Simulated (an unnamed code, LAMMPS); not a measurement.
# How settings change the result for liquid K2CO3 at 1190 K (102 atoms)

Aim: see how far forces, energy, pressure and gap of liquid K2CO3 at 1190 K (102 atoms) move when the settings change, and what each change costs.

Main program and level: unnamed code; Kohn-Sham DFT, PBE, PAW (set soft_2), plane waves.

### Step 1. Set-up

The cell holds 102 atoms: 17 C, 51 O and 34 K. Its edges and angles: a = 12.710 Å, b = 12.710 Å, c = 12.710 Å, α = 90.0°, β = 90.0°, γ = 90.0°. 34 K+, 17 CO3 2- placed at random, at 1.9 g/cm³; overlaps pushed apart, then 10 ps at 1590 K with harmonic planar carbonate ions with charges +1 on C and -1 on O; Joung-Cheatham ions (J. Phys. Chem. B 112, 9020 (2008)); charges of ions scaled by 0.8. Snapshot after 20 ps at 1190 K and fixed volume.

Before any run, some limits are plain. The starting topology of bonds comes from the classical model, and needn't be the one that DFT or experiment would give. The Brillouin zone is sampled at Γ only, in a cell whose shortest periodic width is 13 Å.

### Step 2. Making the structure

A classical potential makes the cell.

This step: classical MD, harmonic planar carbonate ions with charges +1 on C and -1 on O; Joung-Cheatham ions (J. Phys. Chem. B 112, 9020 (2008)); charges of ions scaled by 0.8 (LAMMPS 22 Jul 2025 - Update 4).

The input, in.lmp:

```
# liquid K2CO3
units real
atom_style full
boundary p p p
bond_style harmonic
angle_style harmonic
dihedral_style opls
improper_style harmonic
special_bonds lj 0 0 0.5 coul 0 0 0.75
read_data data.lmp
neigh_modify delay 0 every 1 check yes one 4000
comm_modify cutoff 12.0
timestep 0.5
thermo_style custom step time temp pe press density
thermo_modify norm yes
# push overlapping molecules apart
pair_style soft 2.6
pair_coeff * * 0.0
variable a equal ramp(1,60)
fix ad all adapt 1 pair soft a * * v_a
velocity all create 1590 345282 mom yes dist gaussian
fix lim all nve/limit 0.03
fix lan all langevin 1590 1590 50 345283 zero yes
thermo 1000
run 3000 post no
unfix ad
pair_style lj/cut/coul/long 9.0
pair_modify mix arithmetic tail yes
pair_coeff 1 1 0.0860 3.4000   # C
pair_coeff 2 2 0.1553 3.1660   # O
pair_coeff 3 3 0.4297 2.8384   # K
kspace_style pppm 1.0e-4
thermo 100
minimize 1e-5 1e-3 300 3000
# [... 15 lines left out ...]
compute msd all msd com yes
thermo 5000
fix md all nvt temp 1190 1190 100
run 20000 post no
print "== T1190: mean square displacement over the hold $(c_msd[4]:%.2f) A^2"
unfix md
uncompute msd
write_dump all custom T1190.dump id type xs ys zs modify sort id
```

The run is started by

```
lmp -in in.lmp -log none -nocite
```

Numbers of over 12 decimals in the logs are rounded to 6 here.

Log:

```text
LAMMPS (22 Jul 2025 - Update 4)
Reading data file ...
  orthogonal box = (0 0 0) to (12.7103 12.7103 12.7103)
  102 atoms
  orthogonal box = (0 0 0) to (12.7103 12.7103 12.7103)
  51 bonds
  51 angles
  17 impropers
   Step          Time           Temp          PotEng         Press         Density
         0   0              1590           0.016897305    10962.261      1.8999977
      1000   500            1437.8409      2.978797       26394.827      1.8999977
      2000   1000           1306.2103      2.5544733      22069.798      1.8999977
      3000   1500           1720.3789      2.6108131      31157.695      1.8999977
[... 29 lines left out ...]
10000 steps with 102 atoms
   Step          Time           Temp          PotEng         Press         Density
[... 4 lines left out ...]
5000 steps with 102 atoms
   Step          Time           Temp          PotEng         Press         Density
[... 2 lines left out ...]
     25000   24000          1101.499      -46.924093     -4006.0833      1.8999977
     30000   29000          1154.2477     -47.556198      1735.1182      1.8999977
     35000   34000          1104.5243     -46.904681     -4563.8836      1.8999977
     37000   36000          1208.7535     -47.216352      1267.1552      1.8999977
20000 steps with 102 atoms
== T1190: mean square displacement over the hold 23.62 A^2
```

The input also reads data.lmp (atoms, bonds and types; not printed here).

### Step 3. Plane-wave single point

This run is the reference for what follows, at a cutoff of 420 eV.

The input, input.yaml:

```yaml
crystal:
  lattice:
    - [12.7103, 0.0, 0.0]
    - [0.0, 12.7103, 0.0]
    - [0.0, 0.0, 12.7103]
  atoms:
    - { symbol: C, position: [0.43407, 0.12654, 0.37428] }
    - { symbol: O, position: [0.3293, 0.15021, 0.3953] }
    - { symbol: O, position: [0.50324, 0.19395, 0.35611] }
    - { symbol: O, position: [0.44398, 0.03119, 0.34164] }
    - { symbol: C, position: [0.80301, 0.63804, 0.83675] }
    - { symbol: O, position: [0.84838, 0.66081, 0.93355] }
    - { symbol: O, position: [0.71626, 0.57322, 0.84287] }
    - { symbol: O, position: [0.84931, 0.64327, 0.74813] }
    - { symbol: C, position: [0.1152, 0.43285, 0.0051] }
    - { symbol: O, position: [0.15386, 0.51642, 0.962] }
    - { symbol: O, position: [0.03967, 0.40427, 0.94801] }
    - { symbol: O, position: [0.08209, 0.4297, 0.09801] }
    - { symbol: C, position: [0.41195, 0.81613, 0.96157] }
    - { symbol: O, position: [0.45522, 0.73188, 0.93844] }
    - { symbol: O, position: [0.46406, 0.89925, 0.95616] }
    - { symbol: O, position: [0.30684, 0.81327, 0.96487] }
    - { symbol: C, position: [0.34247, 0.67232, 0.27434] }
    - { symbol: O, position: [0.26069, 0.63778, 0.2566] }
    - { symbol: O, position: [0.34538, 0.76002, 0.32847] }
    - { symbol: O, position: [0.42678, 0.61303, 0.28457] }
    - { symbol: C, position: [0.34532, 0.2485, 0.90652] }
    - { symbol: O, position: [0.36481, 0.1803, 0.97038] }
    - { symbol: O, position: [0.28518, 0.23775, 0.81715] }
    - { symbol: O, position: [0.37311, 0.34511, 0.92224] }
    - { symbol: C, position: [0.67378, 0.42049, 0.11652] }
    - { symbol: O, position: [0.74668, 0.47977, 0.14394] }
    - { symbol: O, position: [0.58259, 0.43317, 0.15536] }
    - { symbol: O, position: [0.68836, 0.36057, 0.04003] }
    - { symbol: C, position: [0.82916, 0.69779, 0.40599] }
    - { symbol: O, position: [0.7893, 0.64503, 0.48564] }
    - { symbol: O, position: [0.8662, 0.64909, 0.33863] }
    - { symbol: O, position: [0.8148, 0.80042, 0.40132] }
    - { symbol: C, position: [0.12039, 0.36325, 0.47184] }
    - { symbol: O, position: [0.1411, 0.31691, 0.55621] }
    - { symbol: O, position: [0.03629, 0.40302, 0.47658] }
    - { symbol: O, position: [0.15726, 0.32674, 0.38186] }
    - { symbol: C, position: [0.81742, 0.15183, 0.38946] }
    - { symbol: O, position: [0.89705, 0.13055, 0.3327] }
    - { symbol: O, position: [0.78858, 0.25021, 0.3936] }
    - { symbol: O, position: [0.79971, 0.09568, 0.46028] }
    - { symbol: C, position: [0.21093, 0.63879, 0.67847] }
    - { symbol: O, position: [0.14672, 0.56978, 0.6826] }
    - { symbol: O, position: [0.21165, 0.69636, 0.59328] }
    - { symbol: O, position: [0.27337, 0.6542, 0.7476] }
    - { symbol: C, position: [0.57118, 0.90109, 0.61963] }
    - { symbol: O, position: [0.65431, 0.88809, 0.67416] }
    - { symbol: O, position: [0.56287, 0.83272, 0.54878] }
    - { symbol: O, position: [0.4824, 0.94336, 0.65028] }
    - { symbol: C, position: [0.78928, 0.22087, 0.77512] }
    - { symbol: O, position: [0.80171, 0.12449, 0.76457] }
    - { symbol: O, position: [0.83802, 0.29052, 0.71951] }
    - { symbol: O, position: [0.70342, 0.23674, 0.81445] }
    - { symbol: C, position: [0.11513, 0.94921, 0.61762] }
    - { symbol: O, position: [0.17663, 0.00119, 0.54849] }
    - { symbol: O, position: [0.12215, 0.98042, 0.71134] }
    - { symbol: O, position: [0.02271, 0.91336, 0.59708] }
    - { symbol: C, position: [0.69929, 0.96351, 0.09355] }
    - { symbol: O, position: [0.75799, 0.02512, 0.14637] }
    - { symbol: O, position: [0.68738, 0.86949, 0.1276] }
    - { symbol: O, position: [0.71269, 0.97344, 0.99145] }
    - { symbol: C, position: [0.13691, 0.92849, 0.11466] }
    - { symbol: O, position: [0.09687, 0.87278, 0.0373] }
    - { symbol: O, position: [0.13769, 0.88788, 0.20314] }
    - { symbol: O, position: [0.1487, 0.02309, 0.0933] }
    - { symbol: C, position: [0.53028, 0.41212, 0.58265] }
    - { symbol: O, position: [0.47622, 0.44152, 0.67066] }
    - { symbol: O, position: [0.57615, 0.47932, 0.53123] }
    - { symbol: O, position: [0.51063, 0.32317, 0.5578] }
    - { symbol: K, position: [0.65762, 0.65339, 0.65759] }
    - { symbol: K, position: [0.12978, 0.80734, 0.42664] }
    - { symbol: K, position: [0.65842, 0.59181, 0.34174] }
    - { symbol: K, position: [0.20673, 0.04707, 0.88866] }
    - { symbol: K, position: [0.82045, 0.16388, 0.9913] }
    - { symbol: K, position: [0.90176, 0.92374, 0.80229] }
    - { symbol: K, position: [0.92159, 0.3998, 0.27508] }
    - { symbol: K, position: [0.40442, 0.62409, 0.49527] }
    - { symbol: K, position: [0.98072, 0.17291, 0.60445] }
    - { symbol: K, position: [0.68911, 0.66571, 0.06849] }
    [... 18 atom lines left out ...]
    - { symbol: K, position: [0.01279, 0.60558, 0.54272] }
    - { symbol: K, position: [0.07652, 0.63503, 0.15629] }
    - { symbol: K, position: [0.37132, 0.89799, 0.47231] }
    - { symbol: K, position: [0.68322, 0.92437, 0.3395] }
    - { symbol: K, position: [0.36278, 0.9935, 0.13178] }
    - { symbol: K, position: [0.37232, 0.5488, 0.87965] }
kpoints:
  mp_grid: { grid: [1, 1, 1] }
hamiltonian:
  xc: pbe
scf:
  occupations: { method: gaussian, width: 0.05 }
output:
  forces: true
  stress: true
  populations: intrinsic
  dos:
    method: { smearing: { sigma: 0.15 } }
    de: 0.1
    projected: { site_lists: { C: [C], K: [K], O: [O] } }
  eigenvalues: true
  write_density: true
  write_potential: true
  volumetric_format: npy
  elf: true
```

The run is started by

```
dft run input.yaml --threads 8 --pin off --max-ram 15872MiB --backend cpu --events-out ev --progress --plain --runs-dir out
```

Log:

```text
Engine: dft, aarch64-unknown-linux-gnu
Pseudopotentials: kind: paw
Pseudopotential: C, paw, valence charge 4, recommended cutoff 420 eV (normal), C.paw
Pseudopotential: O, paw, valence charge 6, recommended cutoff 420 eV (normal), O.paw
Pseudopotential: K, paw, valence charge 9, recommended cutoff 420 eV (normal), K.paw
[... 5 lines on functional and potentials left out ...]
Crystal: 102 atoms, lattice volume = 2053.371 Å³
Basis set: ecut = 420 eV, 40243 PW (Γ), exchange–correlation on 180×180×180 points (8 copies of the dense FFT grid, shifted against one another)
Bands: 442, of which v1, the nominal top of the filled ones, is band 340 counted from 1 (339 counted from 0)
Symmetry: 1 space group operations
Space group: P1 (ITA 1), of the structure as read, at distance tolerance 1.3e-4 Å
k-points: 1
[... 7 lines on functional and potentials left out ...]
Initial density: superposition of atomic densities (neutral atoms: chi_scale 0, normalization atom), corrected by the library's trained network
Initial wavefunctions: pseudopotential atomic-orbital guess
Functional: x = pbe(κ = 0.804, μ = 0.219515), c = pbe(β = 0.066725)
SCF iter   1: F=—  HF=-85514.778412 eV  |F-HF|=—  |Δ(HF+E_count)|=         —  Δρ=2.97e-3  dr2=3.37e-1  ethr=1.77e-3  ⟨swp⟩=6.0  Hψ=1922  notcnv=0  defer=64
preconditioner: auto → Resta (q_TF=auto, 2.269 Å⁻¹)  ε∞=2.9  [insulator: Δε(μ)=1.561 eV  Ē_g=14.595 eV  σ=0.050 eV  W_gap=1.00  n_scr=436 (ndim 8)  ℏωp=19.9 eV  f_vac=0.243  D(μ)=0.00/eV (n_scr^D=0)  ε∞_Penn≈2.9]
SCF iter   2: F=—  HF=-85514.723427 eV  |F-HF|=—  |Δ(HF+E_count)|=   5.50e-2  Δρ=1.53e-3  dr2=7.67e-2  ethr=4.96e-5  ⟨swp⟩=2.0  Hψ=812  notcnv=0  defer=94
SCF iter   3: F=—  HF=-85514.722588 eV  |F-HF|=—  |Δ(HF+E_count)|=   8.40e-4  Δρ=7.62e-4  dr2=2.79e-2  ethr=1.13e-5  ⟨swp⟩=2.0  Hψ=651  notcnv=0  defer=94
SCF iter   4: F=—  HF=-85514.719719 eV  |F-HF|=—  |Δ(HF+E_count)|=   2.87e-3  Δρ=4.01e-4  dr2=4.66e-3  ethr=4.10e-6  ⟨swp⟩=2.0  Hψ=650  notcnv=0  defer=94
SCF iter   5: F=—  HF=-85514.719345 eV  |F-HF|=—  |Δ(HF+E_count)|=   3.74e-4  Δρ=2.01e-4  dr2=7.96e-4  ethr=6.85e-7  ⟨swp⟩=3.0  Hψ=889  notcnv=0  defer=94
SCF iter   6: F=—  HF=-85514.719418 eV  |F-HF|=—  |Δ(HF+E_count)|=   7.29e-5  Δρ=8.50e-5  dr2=1.31e-4  ethr=1.17e-7  ⟨swp⟩=3.0  Hψ=789  notcnv=0  defer=94
SCF iter   7: F=—  HF=-85514.719488 eV  |F-HF|=—  |Δ(HF+E_count)|=   7.01e-5  Δρ=3.58e-5  dr2=2.51e-5  ethr=1.93e-8  ⟨swp⟩=3.0  Hψ=728  notcnv=0  defer=94
SCF iter   8: F=—  HF=-85514.719803 eV  |F-HF|=—  |Δ(HF+E_count)|=   3.15e-4  Δρ=1.22e-5  dr2=3.18e-6  ethr=3.69e-9  ⟨swp⟩=3.0  Hψ=773  notcnv=0  defer=94
SCF iter   9: F=—  HF=-85514.719806 eV  |F-HF|=—  |Δ(HF+E_count)|=   2.55e-6  Δρ=4.86e-6  dr2=4.89e-7  ethr=4.68e-10  ⟨swp⟩=3.0  Hψ=642  notcnv=0  defer=94
SCF iter  10: F=—  HF=-85514.719806 eV  |F-HF|=—  |Δ(HF+E_count)|=   3.91e-7  Δρ=2.77e-6  dr2=1.45e-7  ethr=1.47e-11  ⟨swp⟩=20.0  Hψ=4015  notcnv=0
SCF iter  11: F=-85514.719806 eV  HF=-85514.719806 eV  |F-HF|=1.12e-8  |Δ(HF+E_count)|=   2.92e-8  Δρ=7.03e-7  dr2=1.13e-8  ethr=1.47e-11  ⟨swp⟩=9.0  Hψ=2655  notcnv=0
SCF 1 converged in 11 iterations: F = -85514.719806 eV  dr2 = 1.13e-8
  greatest PAW one-centre occupation: 0.988 electrons in one spin orbital (limit 2), on the K atom at site 88 (counted from 0), in its partial waves of l = 0
SCF converged after 11 iterations
Free energy (F): -85514.719806 eV
Harris-Foulkes:  -85514.719806 eV  (|F-HF|=1.12e-8)
Internal energy: -85514.719806 eV  (E = F + TS)
E sigma→0 (E₀):  -85514.719806 eV
Fermi energy:    4.445076 eV
--- Per-component energies (eV) ---
  E_band       = -5877.414118
  E_kinetic    = 19217.427937
  E_local      = -54517.071430  (includes V_loc(G=0)·N_el)
  E_nonlocal   = 3364.608270
  E_hartree    = 20216.835067
  E_xc         = -9187.703730
  E_vxc        = -11432.276147  (∫ρ·V_xc dr)
  E_paw        = -36354.794543  (= ΣΔE_a)
  E_vpaw       = -2943.897585  (= ΣTr[D̂ρ^β])
  E_aug_tail   = 0.126808  (compensation charges beyond the density's cutoff)
  E_ewald      = -28254.148185
  E_smearing   = -0.000000  (= −TS)
  E_closure    = -0.000000  (closes the sum)
  Σ components = -85514.719806   (vs F -85514.719806, Δ=0.00e0)
--- Forces (eV/Å), atoms counted from 1 ---
  atom   1  C     -4.84511971    -0.99316611    -2.62060030
  atom   2  O      2.53426106     0.54850342     0.54291630
  atom   3  O      1.46471457     1.56562187     0.57166394
  atom   4  O      1.44900860    -1.42620066     0.25964927
  atom   5  C     -0.14770427    -3.98662906     3.47732597
  atom   6  O     -0.91156473     0.68510189    -3.12152423
  atom   7  O      1.10688077     2.14881216     0.02834939
  atom   8  O      0.38313886     1.63890309    -0.11115461
  atom   9  C     -5.32403867     5.54661587    -1.94640617
  atom  10  O      4.87792079     1.55823422     0.71360358
  atom  11  O     -2.68064052    -5.43849222    -5.27313629
  atom  12  O      2.63892200    -1.16335466     6.49905290
  atom  13  C     -4.80147196    -0.21205466    -1.86714564
  atom  14  O      2.94623486    -4.49820865     0.17008173
[...]
atom 101  K      0.12480340    -0.47517811     0.25377877
  atom 102  K     -0.59370274    -0.02753494    -0.95310090
  max |Σ_I F_I| component: 1.32e-5 eV/Å
--- Stress (GPa, compression-positive) ---
        3.183240       0.763558       0.106085
        0.763558       4.752027       1.217462
        0.106086       1.217463       4.579780
  P = ⅓ Tr σ = 4.1717 GPa (41.717 kbar)
--- Band table (eV) ---
  k-point 0: bands = ["-28.5113", "-27.5498", "-27.3931", "-27.3627", [... 426 levels ...], "9.7971", "9.8339", "9.8608", "9.8932", "9.9092", "9.9298", "9.9459", "9.9716", "9.9885", "10.0119", "10.0552", "10.0795"]
--- intrinsic populations: 102 sites ---
  site symbol       q [e]
     0      C      3.4141
     1      O      6.8308
     2      O      6.7007
[...]
101      K      8.1679
  spilling = 0.000000 (of n_electrons = 680.000000)
```

Run time: 32 s. Hardware: 8 threads of Arm Neoverse V1, shared host; peak memory 2.8 GiB; 4 min of CPU time.

Numbers from this run:

| Item | Value |
| --- | --- |
| free energy | -85514.7198 eV |
| free energy per atom | -838.3796 eV/atom |
| SCF cycles | 11 |
| pressure | 4.172 GPa |
| r.m.s. force component | 2.594 eV/Å |
| longest force | 11.41 eV/Å |
| Fermi energy | 4.445 eV |
| gap (highest filled to lowest empty level) | 1.217 eV |

The r.m.s. force component of 2.6 eV/Å and the pressure of 4.2 GPa set the scale for the differences below.

### Step 4. Dispersion D4

Semilocal functionals miss long-range dispersion, so a term for it is added. Such a term doesn't depend on the density, so the levels stay.

This step: Kohn-Sham DFT, PBE+D4, PAW (set soft_2), plane waves (unnamed code).

input.yaml, the sections that differ from step 3:

```yaml
hamiltonian:
  xc: pbe
  dispersion: d4
output:
  forces: true
  stress: true
  populations: true
  dos:
    method: { smearing: { sigma: 0.08 } }
    de: 0.1
    projected: { site_lists: { C: [C], K: [K], O: [O] } }
  eigenvalues: true
# crystal, kpoints, scf: as in step 3
```

Log:

```text
[...]
Crystal: 102 atoms, lattice volume = 2053.371 Å³
Basis set: ecut = 420 eV, 40243 PW (Γ), exchange–correlation on 180×180×180 points (8 copies of the dense FFT grid, shifted against one another)
Bands: 442, of which v1, the nominal top of the filled ones, is band 340 counted from 1 (339 counted from 0)
Symmetry: 1 space group operations
[...]
k-points: 1
[...]
SCF iter   1: F=—  HF=-85522.335037 eV  |F-HF|=—  |Δ(HF+E_count)|=         —  Δρ=2.97e-3  dr2=3.37e-1  ethr=1.77e-3  ⟨swp⟩=6.0  Hψ=1922  notcnv=0  defer=64
[...]
SCF iter  10: F=—  HF=-85522.276431 eV  |F-HF|=—  |Δ(HF+E_count)|=   3.91e-7  Δρ=2.77e-6  dr2=1.45e-7  ethr=1.47e-11  ⟨swp⟩=16.0  Hψ=2719  notcnv=0
SCF iter  11: F=-85522.276431 eV  HF=-85522.276431 eV  |F-HF|=1.11e-8  |Δ(HF+E_count)|=   2.88e-8  Δρ=7.04e-7  dr2=1.13e-8  ethr=1.47e-11  ⟨swp⟩=5.0  Hψ=1459  notcnv=0
SCF 1 converged in 11 iterations: F = -85522.276431 eV  dr2 = 1.13e-8
[...]
SCF converged after 11 iterations
Free energy (F): -85522.276431 eV
[...]
Internal energy: -85522.276431 eV  (E = F + TS)
E sigma→0 (E₀):  -85522.276431 eV
Fermi energy:    4.445076 eV
[...]
Σ components = -85522.276431   (vs F -85522.276431, Δ=0.00e0)
--- Forces (eV/Å), atoms counted from 1 ---
  atom   1  C     -4.84493348    -0.99293672    -2.61476490
  atom   2  O      2.52500041     0.55129834     0.55280487
  atom   3  O      1.47198605     1.56988423     0.57675635
  atom   4  O      1.44823447    -1.43218535     0.26875857
[...]
atom 102  K     -0.59854113    -0.02582859    -0.95752363
  max |Σ_I F_I| component: 1.64e-5 eV/Å
--- Stress (GPa, compression-positive) ---
        2.625264       0.768240       0.104517
        0.768240       4.191187       1.218027
        0.104518       1.218027       4.021996
  P = ⅓ Tr σ = 3.6128 GPa (36.128 kbar)
--- Band table (eV) ---
[...]
--- Löwdin populations: 102 sites ---
  site symbol       q [e]
     0      C      3.3729
     1      O      6.7332
     2      O      6.6115
[...]
101      K      8.1684
  spilling = 0.008597 (of n_electrons = 680.000000)
```

Run time: 29 s. Hardware: 8 threads; peak memory 2.8 GiB.

Forces differ from the reference by 4.8 meV/Å r.m.s., 0.18 % of their size; the pressure by -0.56 GPa.

(Part 1 of 3 ends here.)

[Logs are printed without paths, hosts, clocks, repeated set-up lines and the standing remarks that a program may print on its own settings, such as how far it seeks lower states.]

[Hosts, paths, dates, database ids (printed as entryN), source tags and the programs' standing remarks are cut or masked in the printed files.]
